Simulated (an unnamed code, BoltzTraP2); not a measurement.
# RbH: band edges, effective masses and transport, part 3 of 3

How do electrons and holes move in RbH? Find the band edges, their curvature and the transport coefficients against doping.

unnamed code; DFT LDA, scalar-relativistic, plane waves, PAW.

So far, gap on the ground-state mesh (eV): step 2 (a first look on a coarse mesh) 2.54; step 3 (relaxation) 2.43; step 5 (tighter thresholds) 2.43; step 6 (bands over the whole zone) 2.43; step 7 (curvature at the band edges) 2.43. Also hole density-of-states mass at 300 K (m_e): step 8 (transport from the interpolated bands) 2.3.

The database entry behind the starting cell differs from later determinations by our own check (0.1 to 0.3 % short, probably kX units), so it need not match the best structure at ambient conditions.

## Step 9: The same bands in BoltzTraP2

A public code on the same bands checks the own sums.

This step: DFT LDA, scalar-relativistic, plane waves, PAW; rigid bands, constant relaxation time (BoltzTraP2 26.3.1).

Run with:

```
$ btp2 -vv -n 2 interpolate -m 10 -e -0.11 -E 0.11 boltztrap.boltztrap
$ btp2 -vv -n 2 integrate interpolation.bt2 200:900:200
```

Numbers of over 12 decimals in the logs are rounded to 6 here.

What it wrote:

```text
[... loader messages cut ...]
INFO    │ successfully loaded a VASP calculation
INFO    │ Fermi energy: 0.150695
INFO    │ Number of independent second-order linear response tensors: 1
INFO    │ Nvalence (before BANDANA) = 10.0
INFO    │ BANDANA output
INFO    │ 4 0.021009 0.106123 True
INFO    │ 5 0.195267 0.350426 True
INFO    │ Nvalence (after BANDANA chops off low and high lying bands) = 2.0
INFO    │ there are 256 irreducible k points in the input
INFO    │ 2560 irreducible k points have been requested
INFO    │ 48 unique rotations
INFO    │ 122880 total k points in the sphere
INFO    │ 2934 irreducible k points have been generated
INFO    │ the interpolation took 1.02 s
INFO    │ about to save the results to <dir>
INFO    │ saving the results took 0.115 s
INFO    │ successfully loaded a BT2 calculation
INFO    │ Fermi energy: 0.150695
INFO    │ sucessfully loaded interpolation.bt2
INFO    │ rebuilding the bands took 0.799 s
INFO    │ computing the DOS took 0.348 s
INFO    │ smoothing the DOS took 0.000766 s
INFO    │ Temperatures: [200. 400. 600. 800.]
INFO    │ Fermi level from DFT: 0.150695
INFO    │ Refined Fermi level: 0.150592
INFO    │ Intrinsic chemical potential for each T: [0.15059237 0.15059237 0.15059237 0.15059237]
INFO    │ Chemical potentials: [0.04426765 0.04458409 0.04490053 0.04521697 0.04553342 0.04584986
INFO    │  ...
INFO    │ computing the FD moments took 0.383 s
INFO    │ trace output file: interpolation.trace
INFO    │ conductivity/seebeck output file: interpolation.condtens
INFO    │ Hall coefficient output file: interpolation.halltens
INFO    │ JSON output file: interpolation.btj
```

The job ended after 6.3 s (2 threads of Arm Neoverse V2, shared host; peak memory 0.47 GiB).

Resolved: 1.6 or more steps of the interpolation mesh to the thermal or Fermi wavevector, and some 400 points in the thermal shell; interpolated between the rows of .condtens and .halltens to the stated doping; x, y and z agree. Transport, by row, the first 40 of 48 rows:

| T (K) | doping (cm^-3, + holes) | mu - E_VBM (eV) | S x (uV/K) | sigma/tau x (1/(Ω m s)) | kappa_e/tau x (W/(m K s)) | R_H xyz, B along z (cm³/C) | resolved by the mesh |
| --- | --- | --- | --- | --- | --- | --- | --- |
| 200 | -1.00e21 | 2.721 | -22.3 | 5.65e19 | 2.70e14 | -0.00591 | yes |
| 200 | -3.00e20 | 2.562 | -52.5 | 1.85e19 | 8.46e13 | -0.0194 | no |
| 200 | -1.00e20 | 2.489 | -98.9 | 6.29e18 | 2.71e13 | -0.0585 | no |
| 200 | -3.00e19 | 2.446 | -180.4 | 1.90e18 | 7.51e12 | -0.197 | no |
| 200 | -1.00e19 | 2.42 | -265.2 | 6.32e17 | 2.46e12 | -0.594 | yes |
| 200 | -1.00e18 | 2.377 | -458.3 | 6.34e16 | 2.42e11 | -5.94 | yes |
| 200 | 1.00e18 | 0.0673 | 542.8 | 3.72e16 | 1.38e11 | 4.85 | yes |
| 200 | 1.00e19 | 0.0264 | 346.4 | 3.72e17 | 1.39e12 | 0.485 | yes |
| 200 | 3.00e19 | 0.0049 | 255.5 | 1.11e18 | 4.21e12 | 0.161 | yes |
| 200 | 1.00e20 | -0.0246 | 163 | 3.65e18 | 1.45e13 | 0.0482 | no |
| 200 | 3.00e20 | -0.0655 | 96 | 1.05e19 | 4.56e13 | 0.0161 | yes |
| 200 | 1.00e21 | -0.145 | 47 | 3.14e19 | 1.46e14 | 0.00471 | yes |
| 400 | -1.00e21 | 2.718 | -48.2 | 5.59e19 | 5.23e14 | -0.00594 | yes |
| 400 | -3.00e20 | 2.555 | -97.3 | 1.81e19 | 1.54e14 | -0.0196 | yes |
| 400 | -1.00e20 | 2.474 | -168.5 | 6.18e18 | 4.88e13 | -0.0587 | yes |
| 400 | -3.00e19 | 2.416 | -262 | 1.87e18 | 1.41e13 | -0.196 | yes |
| 400 | -1.00e19 | 2.374 | -353.4 | 6.25e17 | 4.65e12 | -0.588 | yes |
| 400 | -1.00e18 | 2.292 | -550.3 | 6.25e16 | 4.62e11 | -5.89 | yes |
| 400 | 1.00e18 | 0.1709 | 637.1 | 3.49e16 | 2.55e11 | 4.82 | yes |
| 400 | 1.00e19 | 0.0907 | 439.4 | 3.48e17 | 2.56e12 | 0.482 | yes |
| 400 | 3.00e19 | 0.0512 | 346.1 | 1.04e18 | 7.70e12 | 0.161 | yes |
| 400 | 1.00e20 | 0.0039 | 246.9 | 3.43e18 | 2.59e13 | 0.0481 | yes |
| 400 | 3.00e20 | -0.0494 | 164.2 | 9.98e18 | 7.88e13 | 0.016 | yes |
| 400 | 1.00e21 | -0.1361 | 92 | 3.02e19 | 2.61e14 | 0.00471 | yes |
| 600 | -1.00e21 | 2.712 | -70.7 | 5.55e19 | 7.46e14 | -0.00595 | yes |
| 600 | -3.00e20 | 2.542 | -134.9 | 1.78e19 | 2.17e14 | -0.0197 | yes |
| 600 | -1.00e20 | 2.45 | -214.8 | 6.06e18 | 6.93e13 | -0.0589 | yes |
| 600 | -3.00e19 | 2.374 | -312.8 | 1.83e18 | 2.03e13 | -0.196 | yes |
| 600 | -1.00e19 | 2.313 | -405.7 | 6.12e17 | 6.74e12 | -0.589 | yes |
| 600 | -1.00e18 | 2.193 | -603.3 | 6.13e16 | 6.70e11 | -5.89 | yes |
| 600 | 1.00e18 | 0.2904 | 694.6 | 3.23e16 | 3.52e11 | 4.81 | yes |
| 600 | 1.00e19 | 0.1708 | 496.6 | 3.23e17 | 3.53e12 | 0.481 | yes |
| 600 | 3.00e19 | 0.1128 | 402.7 | 9.66e17 | 1.06e13 | 0.16 | yes |
| 600 | 1.00e20 | 0.0462 | 301.6 | 3.19e18 | 3.54e13 | 0.048 | yes |
| 600 | 3.00e20 | -0.0222 | 214 | 9.32e18 | 1.06e14 | 0.0159 | yes |
| 600 | 1.00e21 | -0.1199 | 131.3 | 2.86e19 | 3.48e14 | 0.0047 | yes |
| 800 | -1.00e21 | 2.703 | -91.6 | 5.49e19 | 9.48e14 | -0.00595 | yes |
| 800 | -3.00e20 | 2.524 | -165.6 | 1.75e19 | 2.75e14 | -0.0198 | yes |
| 800 | -1.00e20 | 2.418 | -249.9 | 5.94e18 | 8.91e13 | -0.0591 | yes |
| 800 | -3.00e19 | 2.323 | -349.7 | 1.80e18 | 2.64e13 | -0.197 | yes |

Where its mesh resolves the carriers it lies within 1 µV/K of the own sums, in the mean over directions.

## Step 10: What came out

- gap: 2.426 eV, direct
- valence-band maximum: L
- conduction-band minimum: L
- electron masses (mₑ): 0.286, 0.573, 0.573
- electron valleys: 4
- hole masses (mₑ): 0.353, 1.36, 1.36
- hole valleys: 4
- Seebeck coefficient at 300 K, n-type 1e19 cm⁻³ (x, y, z): -316, -316, -316 µV/K
- Seebeck coefficient at 300 K, p-type 1e19 cm⁻³ (x, y, z): 401, 401, 401 µV/K

**Reading.** RbH has a direct gap of 2.43 eV at this level, from L to L, with conductivity masses of 0.43 mₑ (from the curvature) for electrons and 0.70 mₑ for holes. The conduction valley is anisotropic: its heaviest mass is 2.0 times its lightest. At 1e20 cm⁻³ and 300 K the power factor over τ is larger for holes, by a factor of 1.3; equal relaxation times are assumed, which favours heavy bands. BoltzTraP2 and the finer own interpolation differ by 0 µV/K in the median over 12 shared points, 0 at most. Between 1e17 and 1e18 cm⁻³ the Seebeck coefficient of holes falls by 198 µV/K, the (k/e) ln 10 = 198 µV/K a decade of a non-degenerate gas. Semilocal functionals usually give gaps that are too small, and light masses that are too light along with them. Spin–orbit coupling is left out, which can shift and split bands of the heavier elements.

[Launcher and loader lines and one remark on files are left out of these logs.]

[Logs are printed without paths, hosts, clocks, repeated set-up lines and the standing remarks that a program may print on its own settings, such as how far it seeks lower states.]

[Hosts, paths, dates, database ids (printed as entryN), source tags and the programs' standing remarks are cut or masked in the printed files.]
